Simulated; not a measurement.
# Na_Mg (0) in a 54-atom cell of MgO (Fm-3m), part 2 of 2

One charge state (0) of a substitutional impurity in MgO (Fm-3m), run in a cell of 54 host atoms with 1 Mg taken out and 1 Na put in.

Plane-wave PAW DFT, r2SCAN; relaxation and single points of a defect supercell.

So far: Starting point; Geometry, r2SCAN.

### 3. Single point

Level of this step: plane-wave PAW DFT, r2SCAN; single point of a neutral defect supercell on the structure relaxed with r2SCAN; PAW set soft_1.

Defect states can disperse in a cell of this size, so the energy is taken again at a 2×2×2 shifted mesh, on the relaxed structure. This run also reports how far each state near the gap is spread, and the spin density at the nuclei.

The sampling is now a 2×2×2 shifted mesh.

Contents of q0_M1.point/input.yaml:

```yaml
crystal:
  checkpoint: "../q0_M1.relax.run"
  host: checkpoint
basis:
  ecutwfc: 500
  xc_grid: 2
hamiltonian:
  xc: r2scan
  pseudopotentials: { kind: paw, paw: { folder: soft_1 } }
kpoints:
  mp_grid: { grid: [2, 2, 2], shift: [0.5, 0.5, 0.5] }
magnetization:
  spin_polarized: true
  initial_magnetization: 1
  spin_locking: { lock_magnetization: hard }
scf:
  occupations: { method: fermi_dirac, width: 0.01 }
  max_iter: 100
output:
  forces: true
  eigenvalues: true
  charged_corrections:
    epsilon: 3.24
    static_epsilon: 10.37
    defect_position: [0.666667, 0.666667, 0.333333]
  eigenstates: { localisation: true }
  populations: true
  efg: {}
checkpoint:
  read: "../q0_M1.relax.run"
  write: "../q0_M1.point.run"
  compress: false
  write_wavefunctions: false
  write_every: 100000
```

Command:

```console
> dft run input.yaml --threads 4 --pin off --max-ram 7536MiB --backend cpu --events-out ev --progress --plain --runs-dir out
```

Numbers of over 12 decimals in the logs are rounded to 6 here.

Log:

```text
[...]
crystal.checkpoint: the structure is that of <dir>, a `relax` run, at its step 6: its result, under r2scan at a charge of 0 e; 54 atoms read, 0 with a starting moment; crystal.structure_sha256 for this input is
[...]
Crystal: 54 atoms, lattice volume = 502.776 Å³
Basis set: ecut = 500 eV, 12675 PW (Γ), exchange–correlation on 144×144×144 points (8 copies of the dense FFT grid, shifted against one another)
Bands: 270, of which v1, the nominal top of the filled ones, is band 216 counted from 1 (215 counted from 0)
Symmetry: 1 space group operations
[...]
k-points: 4 of 8 (time reversal used)
[...]
Stability of the state it starts from, as read at its close in the collinear treatment: not read, because the mixer in use, unlike msr1, does not test its closes by its own steps (another_mixer); its run was given moments
Starting moments: Σ|m| = 1 μB on 54 of 54 sites; this step starts from the density that it was given
[...]
SCF iter  14: F=-67011.970632 eV  HF=-67011.970632 eV  |F-HF|=7.13e-10  |Δ(HF+E_count)|=   1.28e-9  Δρ=9.14e-7 (↑7.79e-7 ↓9.14e-7)  dr2=8.93e-9  dr2_τ=1.64e-10  dr2_m=2.24e-10  M=1.000 μB ∫|m|=1.143 μB  ethr=6.69e-12  ⟨swp⟩=2.0  Hψ=3774  notcnv=0
SCF 1 converged in 14 iterations: F = -67011.970632 eV  dr2 = 8.93e-9
[...]
this state was not tested for a lower state beside it, because the mixer in use, unlike msr1, does not test its closes by its own steps (another_mixer; see scf.mixing.algorithm and scf.lower_state_search)
SCF converged after 14 iterations
Magnetization: 1.0000 μB (216.0000 up, 215.0000 down)
Absolute magnetization: 1.1429 μB (∫|ρ↑−ρ↓|, with the PAW one-centre terms)
[...]
Per-site moments (μB) at R_I (Å): [(-9.196190960245528e-5, 0.831103), (0.030412, 0.866056), (-0.000325264, 0.866754), [... 51 left out ...]
Free energy (F): -67011.970632 eV
[...]
Internal energy: -67011.965204 eV  (E = F + TS)
E sigma→0 (E₀):  -67011.967918 eV
Entropy (-TS):   -0.005429 eV (-0.101 meV/atom)
Fermi energy:    7.483791 (↑ 10.639241, ↓ 7.473717) eV
[...]
--- Forces (eV/Å), atoms counted from 1 ---
  atom   1  Mg    -0.04733583    -0.02659778    -0.00821032
  atom   2  O     -0.00366814    -0.00030677    -0.01611642
  [... 6 atoms left out ...]
  atom   9  Mg     0.00312432    -0.00497761     0.00007588
  [... 3 atoms left out ...]
  atom  13  Mg    -0.02479674    -0.00272547     0.04416482
  [... 14 atoms left out ...]
  atom  28  O     -0.02388796    -0.01855632     0.01647392
  [... 3 atoms left out ...]
  atom  32  O      0.02275990     0.04980366    -0.01475639
  [... 1 atom left out ...]
  atom  34  O     -0.04305383    -0.02208149     0.02421744
  [... 2 atoms left out ...]
  atom  37  Mg    -0.00360166    -0.01362817     0.03576713
  [... 6 atoms left out ...]
  atom  44  O      0.04414224     0.02077455    -0.02569731
  [... 1 atom left out ...]
  atom  46  O     -0.02064782    -0.04969265     0.01354281
  [... 3 atoms left out ...]
  atom  50  O      0.02878862     0.01805223    -0.01840619
  atom  51  Na    -0.00298622    -0.00261982    -0.00111870
  [... 3 atoms left out ...]
  max |Σ_I F_I| component: 4.03e-2 eV/Å
--- PAW observables at the nuclei: V_zz in 10²¹ V/m², potentials from the cell's mean, atoms counted from 1 ---
  [... 16 lines on atoms farther from the defect left out ...]
  atom   9  Mg V_zz =    -0.254878   η = 0.2825   by run symmetry: allowed
            electrostatic potential = -1105.452360 V   contact ρ = 7811.511776 e/Å³   contact ρ_s (e/Å³): all electrons -0.034357, valence -0.033119
  [... 6 lines on atoms farther from the defect left out ...]
  atom  13  Mg V_zz =    -0.261987   η = 0.3304   by run symmetry: allowed
[...]
atom  28  O  V_zz =    -1.684967   η = 0.0844   by run symmetry: allowed
[...]
atom  32  O  V_zz =    -1.780073   η = 0.3269   by run symmetry: allowed
[...]
atom  34  O  V_zz =    -1.767749   η = 0.3105   by run symmetry: allowed
[...]
atom  37  Mg V_zz =    -0.258971   η = 0.3355   by run symmetry: allowed
[...]
atom  44  O  V_zz =    -1.761212   η = 0.3113   by run symmetry: allowed
[...]
atom  46  O  V_zz =    -1.782342   η = 0.3240   by run symmetry: allowed
[...]
atom  50  O  V_zz =    -1.679310   η = 0.0870   by run symmetry: allowed
[...]
atom  51  Na V_zz =    -0.056181   η = 0.3311   by run symmetry: allowed
[...]
--- Band table (eV; the first three rows and the last of 8) ---
[...]
[... further k-points left out ...]
--- Löwdin populations: 54 sites ---
  site symbol       q [e]    m [muB]
     0     Mg      8.4347    -0.0021
     1      O      7.4071     0.0330
  [... 6 atoms left out ...]
     8     Mg      8.4303    -0.0020
  [... 3 atoms left out ...]
    12     Mg      8.4298    -0.0023
  [... 14 atoms left out ...]
    27      O      7.3744     0.0830
  [... 3 atoms left out ...]
    31      O      7.3795     0.0751
  [... 1 atom left out ...]
    33      O      7.3785     0.0767
  [... 2 atoms left out ...]
    36     Mg      8.4299    -0.0022
  [... 6 atoms left out ...]
    43      O      7.3786     0.0765
  [... 1 atom left out ...]
    45      O      7.3796     0.0749
  [... 3 atoms left out ...]
    49      O      7.3744     0.0831
    50     Na      8.3109    -0.0034
  [... 3 atoms left out ...]
  spilling = 0.008344 (of n_electrons = 431.000000)
```

The job ended after 2.3 min (4 threads of Intel Xeon Platinum 8375C at 2.90GHz (Ice Lake), shared host; peak memory 3.9 GiB; 8.5 min of CPU time).

Under r2SCAN at a 2×2×2 shifted mesh the largest force component on this structure is 0.07 eV/Å.

From eigenstates.tsv, first k-point; energies on the run's zero. The participation number counts the atoms that a state is spread over, of 54; bands count from 0.

```csv
spin,band,energy (eV),occupation,participation,largest share on,share
down,208,7.128,1.00,20.0,O28,0.08
down,209,7.164,1.00,24.7,O28,0.06
down,210,7.167,1.00,23.3,O36,0.07
down,211,7.217,1.00,22.4,O46,0.07
down,212,7.360,1.00,15.2,O32,0.12
down,213,7.375,1.00,14.3,O28,0.15
down,214,7.608,0.00,25.6,O32,0.07
down,215,7.619,0.00,24.7,O28,0.08
down,216,13.802,0.00,53.5,O6,0.02
down,217,15.720,0.00,53.0,O20,0.02
down,218,16.400,0.00,49.0,O6,0.04
up,210,7.076,1.00,21.1,O32,0.08
up,211,7.161,1.00,25.5,O46,0.06
up,212,7.213,1.00,21.3,O28,0.10
up,213,7.220,1.00,21.2,O46,0.09
up,214,7.487,1.00,28.5,O28,0.05
up,215,7.494,1.00,28.6,O46,0.05
up,216,13.781,0.00,53.6,O6,0.02
up,217,15.703,0.00,53.0,O20,0.02
up,218,16.380,0.00,49.2,O6,0.04
up,219,16.454,0.00,49.2,O10,0.03
up,220,16.454,0.00,49.1,O48,0.03
```

Valence electrons by atom (Löwdin), nearest atoms first, with the excess over far atoms of the same element, which can also hold differences between inequivalent host sites (the log counts sites from 0):

```
atom  distance from the centre (Å)  electrons  excess
Na51                          0.01      8.311       -
 O50                          2.20      7.374  -0.033
 O44                          2.20      7.379  -0.029
 O46                          2.20      7.380  -0.028
 O34                          2.21      7.378  -0.029
 O32                          2.21      7.379  -0.028
 O28                          2.21      7.374  -0.033
Mg13                          2.95      8.430  -0.005
```

The largest moments in the atoms' spheres: O50 0.07, O28 0.07, O34 0.07, O44 0.07, O32 0.07, O46 0.07 μB.

Contact couplings A = (2/3) μ0 ge μB gN μN ρs / (2S h), for each element's most abundant magnetic isotope:

```
atom  isotope  distance from the centre (Å)  contact spin density (e/Å³)  A (MHz)
Na51     23Na                          0.01                      -0.0448     -7.9
 O28      17O                          2.21                       0.0668     -6.0
 O50      17O                          2.20                       0.0668     -6.0
 O34      17O                          2.21                       0.0609     -5.5
 O44      17O                          2.20                       0.0606     -5.4
 O32      17O                          2.21                       0.0594     -5.3
 O46      17O                          2.20                       0.0590     -5.3
 O18      17O                          4.70                       0.0327     -2.9
 O12      17O                          4.70                       0.0325     -2.9
 O24      17O                          4.70                       0.0304     -2.7
```

From the caveats of place-levels on the r2SCAN run of this state at a 2×2×2 shifted mesh, each cut to its opening words:

- charge 0 (1 μB): its alignment with the host at atomic sites is doubtful: the cell is too small to show whether the defect's potential has decayed: take a larger one
- charge 0 (1 μB): its moments are held at its close (magnetization.spin_locking), by a field of 0.010 eV a Bohr magneton, and its energy and levels are of the state that this [...]
- charge 0 (1 μB): flagged: stability check not made

### 4. What came out

```yaml
charge: 0
total_moment: 1.00 μB, locked in the input
energy_gained_in_the_first_finished_relaxation_of_this_state_as_set_up: 1.37 eV, from the randomly displaced start
largest_displacement_from_the_ideal_sites: 0.10 Å
neighbours_of_na51: O 2.21, O 2.21, O 2.21, O 2.21, O 2.21, O 2.21 Å
move_of_na51_off_its_site: 0.00 Å
states_at_the_filling_edge: filled in part
largest_moment_in_an_atom_s_sphere: 0.07 μB on O50; 5 others come within a tenth of that
```

In words: At charge 0 the cell relaxes by 1.37 eV from its start (a figure that depends in part on that start) in its first finished relaxation; after the last one (r2SCAN) atoms stand up to 0.10 Å from the ideal sites. place-levels (r2SCAN) holds charge 0 at 1 μB, and puts (+1/0) at 0.00 eV (with band filling) and (0/−1) at 0.20 eV above the valence top, with a gap of 5.68 eV. The energy fell by 1.371 eV from the randomly displaced start; against the sites as typed, O32 ends farthest off, by 0.10 Å, once the mean shift is taken out. Under r2SCAN at a 2×2×2 shifted mesh, some levels at the filling edge are filled in part, under a smearing of 0.01 eV. Under r2SCAN the spin or a carrier reads as spread out; as far as it is, those hyperfine couplings shrink as the cell grows and aren't those of a centre alone. What this leaves open: the images are only 8.9 Å apart; r2SCAN makes the gap too small and tends to spread out bound carriers.

[Logs are printed without paths, hosts, clocks, repeated set-up lines and the standing remarks that a program may print on its own settings, such as how far it seeks lower states.]

[Hosts, paths, dates, database ids (printed as entryN), source tags and the programs' standing remarks are cut or masked in the printed files.]

[A defect's name tells the site on which it was built; relaxed atoms can leave that site.]

[For some hosts the program warned that the k-mesh of the response run may be too coarse for force constants and the static dielectric constant; such warnings are not shown here.]
